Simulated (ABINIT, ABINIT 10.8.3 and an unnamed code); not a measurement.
# MgH2O2 (C2): one GW calculation in two programs

Aim: repeat a many-body step on MgH2O2 (C2) in a second program.

Program: ABINIT 10.8.3 and the unnamed code. Level of theory: LDA and many-body steps on it, plane waves. Results are calculated unless marked as measured.

## 1. Starting point

The structure is monoclinic, space group C2 (No. 5). Conventional cell: a = 5.515 Å, b = 3.170 Å, c = 4.890 Å, α = 90.00°, β = 94.95°, γ = 90.00°. Mg has 6 O at 2.10 to 2.13 Å nearest. Nearest to H lie 1 O at 0.97 Å. Nearest to O lie 1 H at 0.97 Å and 3 Mg at 2.10 to 2.13 Å. Farther neighbours and most contacts between anions are not listed.

The cell and positions are those that the Materials Project relaxed with its own functionals (PBE, PBE+U or r2SCAN), kept fixed.

## 2. Empty states on the mesh, 4×4×2 mesh, 147 bands

This step: ABINIT 10.8.3; DFT, LDA, plane waves, norm-conserving pseudopotentials.

The sums over transitions need many empty states on a uniform mesh; this step solves for them.

Contents of run.abi:

```
acell 3*1.0 Angstrom
rprim 
  2.757685000000 -1.585117000000 0.000000000000
  2.757685000000 1.585117000000 0.000000000000
  -0.421957000000 0.000000000000 4.872083000000
ntypat 3
znucl 12 1 8
natom 5
typat 1 2 2 3 3
xred 
  0.969525000000 0.030475000000 -0.000000000000
  0.192992000000 0.412424000000 0.592471000000
  0.587576000000 0.807008000000 0.407529000000
  0.283862000000 0.341340000000 0.784642000000
  0.658660000000 0.716138000000 0.215358000000
pp_dirpath "pseudos"
pseudos "Mg.upf, H.upf, O.upf"
ecut 38
ngkpt 4 4 2
nshiftk 1
shiftk 0 0 0
kptopt 1
chksymbreak 0
irdden 1
istwfk *1
nband 147
prtvol 0
optdriver 6
gwr_task "HDIAGO"
paral_kgb 0
occopt 1
indata_prefix "in"
outdata_prefix "out"
tmpdata_prefix "tmp"
```

Run with:

```
OMP_NUM_THREADS=1 mpirun -n 4 abinit run.abi > log
```

The log of the run:

```text
.Version 10.8.3 of ABINIT. v10.8.2 released Aug 2026.

 Symmetries : space group C2 (#  5); Bravais mC (1-face-center monocl.)
[... echo of the input left out ...]
== DATASET  1 ==================================================================
-   mpi_nproc: 4, omp_nthreads: 1 (-1 if OMP is not activated)

--- !DatasetInfo
iteration_state: {dtset: 1, }
dimensions: {natom: 5, nkpt: 14, mband: 147, nsppol: 1, nspinor: 1, nspden: 1, mpw: 3246, }
cutoff_energies: {ecut:  38.0, pawecutdg:  -1.0, }
[...]
Direct band gap semiconductor
 Fundamental gap:     3.968 (eV)
   VBM:     0.279 (eV) at k: [ 0.0000E+00,  0.0000E+00,  0.0000E+00]
   CBM:     4.247 (eV) at k: [ 0.0000E+00,  0.0000E+00,  0.0000E+00]
 Direct gap:         3.968 (eV) at k: [ 0.0000E+00,  0.0000E+00,  0.0000E+00]

== END DATASET(S) ==============================================================
================================================================================

 -outvars: echo values of variables after computation  --------
           etotal      0.0000000000E+00
            nband         147
             nkpt          14
          spgroup           5
 [... the other variables as echoed above ...]

 Calculation completed.
```

Elapsed: 82 s, on 4 MPI ranks of Arm Neoverse V2, shared host; peak memory 2.5 GiB.

This step gave:

```yaml
gap: 3.968 eV
k_of_the_valence_top: 0, 0, 0
k_of_the_conduction_bottom: 0, 0, 0
least_direct_gap: 3.968 eV
k_points_computed: 14
lowest_point_of_the_top_converged_band_above_the_valence_top: 112.6773 eV
```

On this mesh the gap is 3.968 eV.

The density comes from a self-consistent run that is not shown.

## 3. Screening, 4×4×2 mesh, 63 bands, screening to 141.5 eV

The RPA dielectric matrix is built and inverted for each q.

This step: RPA screening on LDA, plane waves, norm-conserving pseudopotentials.

run.abi, as its differences from that of step 2:

```diff
@@ -23,10 +23,11 @@
 chksymbreak 0
-irdden 1
 istwfk *1
-nband 147
-prtvol 0
-optdriver 6
-gwr_task "HDIAGO"
-paral_kgb 0
 occopt 1
+irdwfk 1
+optdriver 3
+nband 63
+ecuteps 5.2
+inclvkb 2
+awtr 1
+symchi 1
 indata_prefix "in"
```

The log of the run:

```text
.Version 10.8.3 of ABINIT. v10.8.2 released Aug 2026.

 Symmetries : space group C2 (#  5); Bravais mC (1-face-center monocl.)
[... echo of the input left out ...]
== DATASET  1 ==================================================================
-   mpi_nproc: 4, omp_nthreads: 1 (-1 if OMP is not activated)

--- !DatasetInfo
iteration_state: {dtset: 1, }
dimensions: {natom: 5, nkpt: 14, mband: 63, nsppol: 1, nspinor: 1, nspden: 1, mpw: 3246, }
cutoff_energies: {ecut:  38.0, pawecutdg:  -1.0, }
electrons: {nelect:   2.40000000E+01, charge:   0.00000000E+00, occopt:   1.00000000E+00, tsmear:   1.00000000E-02, }

 SCREENING: Calculation of the susceptibility and dielectric matrices

 Based on a program developped by R.W. Godby, V. Olevano, G. Onida, and L. Reining.
 Incorporated in ABINIT by V. Olevano, G.-M. Rignanese, and M. Torrent.
.Using double precision arithmetic ; gwpc =  8

[... cell and pseudopotentials left out ...]
--------------------------------------------------------------------------------

 ==== K-mesh for the wavefunctions ====
 Number of points in the irreducible wedge :    14
[... list of points left out ...]
 Together with  2 symmetry operations and time-reversal symmetry
 yields    32 points in the full Brillouin Zone.

 ==== Q-mesh for the screening function ====
 Number of points in the irreducible wedge :    14
[... list of points left out ...]
 Together with  2 symmetry operations and time-reversal symmetry
 yields    32 points in the full Brillouin Zone.

 setmesh: FFT mesh size selected  =    24x   24x   36
          total number of points  =        20736

 vcoul_init : cutoff-mode = AUXILIARY_FUNCTION
 q-points for optical limit:   1
     1)      0.000010    0.000020    0.000030

- screening: taking advantage of time-reversal symmetry
- Maximum band index for partially occupied states nbvw = 12
- Remaining bands to be divided among processors   nbcw = 51
- Number of bands treated by each node ~12

 Number of electrons calculated from density =   24.0000; Expected =   24.0000
 average of density, n =  0.083496
 r_s =    1.4193
 omega_plasma =   27.8732 [eV]

 calculating chi0 at frequencies [eV] :
  1    0.000000E+00    0.000000E+00
  2    0.000000E+00    2.787325E+01

--------------------------------------------------------------------------------
  q-point number  1        q = ( 0.000000, 0.000000, 0.000000) [r.l.u.]
--------------------------------------------------------------------------------
[... chi0 elements left out ...]
 For q-point:  0.000010 0.000020 0.000030
  dielectric constant =   2.5999
  dielectric constant without local fields =   2.8189

  Average fulfillment of the sum rule on Im[epsilon] for q-point    1 :     48.24  [%]
[... wings left out ...]
  q-point number  2        q = ( 0.250000, 0.000000, 0.000000) [r.l.u.]
--------------------------------------------------------------------------------
[... chi0 elements left out ...]
  Average fulfillment of the sum rule on Im[epsilon] for q-point    2 :     57.49  [%]

 [... 12 further q-points ...]
```

Run time: 19 s. Hardware: 4 MPI ranks; peak memory 0.85 GiB.

Numbers from this step:

```yaml
eps_infinity_with_local_fields_on_this_mesh_along_the_program_s_q_direction: 2.600
the_same_without_local_fields: 2.819
plasma_frequency: 27.87 eV
plane_waves_in_the_screening_matrix: 157
```

Local fields lower ε∞ by 8 %. On a Γ-centred mesh this coarse the value itself is usually too large, while a short band sum pulls it down.

## 4. ABINIT, norm-conserving, Godby-Needs plasmon pole

The self-energy is evaluated for the states that the input lists, and the levels follow from it, in one-shot runs by the linearised quasiparticle equation.

This step: G0W0 on LDA, plane waves, norm-conserving pseudopotentials.

run.abi, as its differences from that of step 3:

```diff
@@ -26,8 +26,15 @@
 irdwfk 1
-optdriver 3
+optdriver 4
 nband 63
+gwcalctyp 0
+ecutsigx 38
+symsigma 1
+nkptgw 1
+kptgw 
+  0.0000000000 0.0000000000 0.0000000000
+bdgw 
+  11 14
 ecuteps 5.2
-inclvkb 2
-awtr 1
-symchi 1
+irdscr 1
+ppmodel 1
 indata_prefix "in"
```

The log of the run:

```text
.Version 10.8.3 of ABINIT. v10.8.2 released Aug 2026.

 Symmetries : space group C2 (#  5); Bravais mC (1-face-center monocl.)
[... echo of the input left out ...]
== DATASET  1 ==================================================================
-   mpi_nproc: 4, omp_nthreads: 1 (-1 if OMP is not activated)

--- !DatasetInfo
iteration_state: {dtset: 1, }
dimensions: {natom: 5, nkpt: 14, mband: 63, nsppol: 1, nspinor: 1, nspden: 1, mpw: 3246, }
cutoff_energies: {ecut:  38.0, pawecutdg:  -1.0, }
electrons: {nelect:   2.40000000E+01, charge:   0.00000000E+00, occopt:   1.00000000E+00, tsmear:   1.00000000E-02, }

 SIGMA: Calculation of the GW corrections

 Based on a program developped by R.W. Godby, V. Olevano, G. Onida, and L. Reining.
 Incorporated in ABINIT by V. Olevano, G.-M. Rignanese, and M. Torrent.
.Using double precision arithmetic ; gwpc =  8

[... cell and pseudopotentials left out ...]
--------------------------------------------------------------------------------

 ==== K-mesh for the wavefunctions ====
 Number of points in the irreducible wedge :    14
[... list of points left out ...]
 Together with  2 symmetry operations and time-reversal symmetry
 yields    32 points in the full Brillouin Zone.

 ==== Q-mesh for screening function ====
 Number of points in the irreducible wedge :    14
[... list of points left out ...]
 Together with  2 symmetry operations and time-reversal symmetry
 yields    32 points in the full Brillouin Zone.

 vcoul_init : cutoff-mode = AUXILIARY_FUNCTION
 q-points for optical limit:   1
     1)      0.000010    0.000020    0.000030
 setmesh: FFT mesh size selected  =    36x   36x   54
          total number of points  =        69984

 Number of electrons calculated from density =   24.0000; Expected =   24.0000
 average of density, n =  0.083496
 r_s =    1.4193
 omega_plasma =   27.8732 [eV]

 === KS Band Gaps ===
  >>>> For spin  1
   Minimum direct gap =   3.9678 [eV], located at k-point      :   0.0000  0.0000  0.0000
   Fundamental gap    =   3.9678 [eV], Top of valence bands at :   0.0000  0.0000  0.0000
                                       Bottom of conduction at :   0.0000  0.0000  0.0000
 SIGMA fundamental parameters:
 PLASMON POLE MODEL  1
 number of plane-waves for SigmaX                 3215
 number of plane-waves for SigmaC and W            157
 number of plane-waves for wavefunctions          3215
 number of bands                                    63
 number of independent spin polarizations            1
 number of spinorial components                      1
 number of k-points in IBZ                          14
 number of q-points in IBZ                          14
 number of symmetry operations                       2
 number of k-points in BZ                           32
 number of q-points in BZ                           32
 number of frequencies for dSigma/dE                 9
 frequency step for dSigma/dE [eV]                0.25
 number of omega for Sigma on real axis              0
 max omega for Sigma on real axis  [eV]           0.00
 zcut for avoiding poles [eV]                     0.10

 EPSILON^-1 parameters (SCR file):
 dimension of the eps^-1 matrix on file            157
 dimension of the eps^-1 matrix used               157
 number of plane-waves for wavefunctions          3215
 number of bands                                    63
 number of q-points in IBZ                          14
 number of frequencies                               2
 number of real frequencies                          1
 number of imag frequencies                          1

 matrix elements of self-energy operator (all in [eV])

 Perturbative Calculation

--- !SelfEnergy_ee
iteration_state: {dtset: 1, }
kpoint     : [   0.000,    0.000,    0.000, ]
spin       : 1
KS_gap     :    3.968
QP_gap     :    6.881
Delta_QP_KS:    2.913
data: !SigmaeeData |
     Band     E0 <VxcDFT>   SigX SigC(E0)      Z dSigC/dE  Sig(E)    E-E0       E
       11   0.244 -19.618 -25.623   4.344   0.805  -0.242 -20.955  -1.337  -1.092
       12   0.279 -19.664 -25.588   4.301   0.805  -0.243 -20.970  -1.306  -1.027
       13   4.247 -11.595  -6.750  -2.981   0.862  -0.160  -9.988   1.607   5.854
       14   8.714  -9.711  -4.378  -3.333   0.871  -0.148  -7.969   1.742  10.456

== END DATASET(S) ==============================================================
================================================================================

 -outvars: echo values of variables after computation  --------
           etotal      0.0000000000E+00
            nband          63
             nkpt          14
          spgroup           5
 [... the other variables as echoed above ...]

 Calculation completed.
```

It took 3.1 s on 4 MPI ranks; peak memory 0.58 GiB.

Numbers from this step:

- G0W0 gap on the points computed: 6.881 eV
- starting gap on the mesh: 3.968 eV
- k of the valence top: 0, 0, 0
- k of the conduction bottom: 0, 0, 0
- Z at the valence top: 0.805
- Z at the conduction bottom: 0.862
- least direct G0W0 gap on the computed points: 6.881 eV

The gap on the mesh goes from 3.97 eV to 6.88 eV, a correction of +2.91 eV.

## 5. Screening, 4×4×2 mesh, 63 bands, screening to 141.5 eV

This step: RPA screening on LDA, plane waves, norm-conserving pseudopotentials.

run.abi, as its differences from that of step 4:

```diff
@@ -26,15 +26,14 @@
 irdwfk 1
-optdriver 4
+optdriver 3
 nband 63
-gwcalctyp 0
-ecutsigx 38
-symsigma 1
-nkptgw 1
-kptgw 
-  0.0000000000 0.0000000000 0.0000000000
-bdgw 
-  11 14
 ecuteps 5.2
-irdscr 1
-ppmodel 1
+inclvkb 2
+awtr 1
+symchi 1
+gwcalctyp 2
+nfreqre 16
+freqremax 40 eV
+nfreqim 8
+spmeth 1
+nomegasf 120
 indata_prefix "in"
```

The log of the run:

```text
.Version 10.8.3 of ABINIT. v10.8.2 released Aug 2026.

 Symmetries : space group C2 (#  5); Bravais mC (1-face-center monocl.)
[... echo of the input left out ...]
== DATASET  1 ==================================================================
-   mpi_nproc: 4, omp_nthreads: 1 (-1 if OMP is not activated)

--- !DatasetInfo
iteration_state: {dtset: 1, }
dimensions: {natom: 5, nkpt: 14, mband: 63, nsppol: 1, nspinor: 1, nspden: 1, mpw: 3246, }
cutoff_energies: {ecut:  38.0, pawecutdg:  -1.0, }
electrons: {nelect:   2.40000000E+01, charge:   0.00000000E+00, occopt:   1.00000000E+00, tsmear:   1.00000000E-02, }

 SCREENING: Calculation of the susceptibility and dielectric matrices

 Based on a program developped by R.W. Godby, V. Olevano, G. Onida, and L. Reining.
 Incorporated in ABINIT by V. Olevano, G.-M. Rignanese, and M. Torrent.
.Using double precision arithmetic ; gwpc =  8

[... cell and pseudopotentials left out ...]
--------------------------------------------------------------------------------

 ==== K-mesh for the wavefunctions ====
 Number of points in the irreducible wedge :    14
[... list of points left out ...]
 Together with  2 symmetry operations and time-reversal symmetry
 yields    32 points in the full Brillouin Zone.

 ==== Q-mesh for the screening function ====
 Number of points in the irreducible wedge :    14
[... list of points left out ...]
 Together with  2 symmetry operations and time-reversal symmetry
 yields    32 points in the full Brillouin Zone.

 setmesh: FFT mesh size selected  =    24x   24x   36
          total number of points  =        20736

 vcoul_init : cutoff-mode = AUXILIARY_FUNCTION
 q-points for optical limit:   1
     1)      0.000010    0.000020    0.000030

- screening: taking advantage of time-reversal symmetry
- Maximum band index for partially occupied states nbvw = 12
- Remaining bands to be divided among processors   nbcw = 51
- Number of bands treated by each node ~12

 Number of electrons calculated from density =   24.0000; Expected =   24.0000
 average of density, n =  0.083496
 r_s =    1.4193
 omega_plasma =   27.8732 [eV]

 calculating chi0 at frequencies [eV] :
  1    0.000000E+00    0.000000E+00
  2    2.666667E+00    0.000000E+00
  3    5.333333E+00    0.000000E+00
[...]
23    0.000000E+00    7.098831E+01
 24    0.000000E+00    9.995232E+01

--------------------------------------------------------------------------------
  q-point number  1        q = ( 0.000000, 0.000000, 0.000000) [r.l.u.]
--------------------------------------------------------------------------------
[... chi0 elements left out ...]
  [... further frequencies ...]

 No. of calculated frequencies >  15, stop printing
 For q-point:  0.000010 0.000020 0.000030
  dielectric constant =   2.6077
  dielectric constant without local fields =   2.8277

  Average fulfillment of the sum rule on Im[epsilon] for q-point    1 :     48.24  [%]
[... wings left out ...]
  q-point number  2        q = ( 0.250000, 0.000000, 0.000000) [r.l.u.]
--------------------------------------------------------------------------------
[... chi0 elements left out ...]
  [... further frequencies ...]

 No. of calculated frequencies >  15, stop printing
  Average fulfillment of the sum rule on Im[epsilon] for q-point    2 :     57.49  [%]

 [... 12 further q-points ...]
```

Run time: 23 s. Hardware: 4 MPI ranks; peak memory 1 GiB.

This step gave:

```yaml
eps_infinity_with_local_fields_on_this_mesh_along_the_program_s_q_direction: 2.608
the_same_without_local_fields: 2.828
plasma_frequency: 27.87 eV
plane_waves_in_the_screening_matrix: 157
```

(Part 1 of 2 ends here.)

[Paths, hosts, dates, memory and timing lines, banners, echoed tables and standing remarks are left out of the program output.]

[Logs are printed without paths, hosts, clocks, repeated set-up lines and the standing remarks that a program may print on its own settings, such as how far it seeks lower states.]

[Runs of the session that timed out or met a known fault of the program may be left out.]

[Hosts, paths, dates, database ids (printed as entryN), source tags and the programs' standing remarks are cut or masked in the printed files.]

[G0W0 gaps are taken among the corrected bands and points alone; a level outside them can change the order at an edge.]

[Where the unnamed code stands beside ABINIT at settings called matched, ABINIT's density can come from a denser mesh and the files from another edition; pairs whose starting gaps differed by over 0.03 eV were left out, so agreement reads better than it is.]
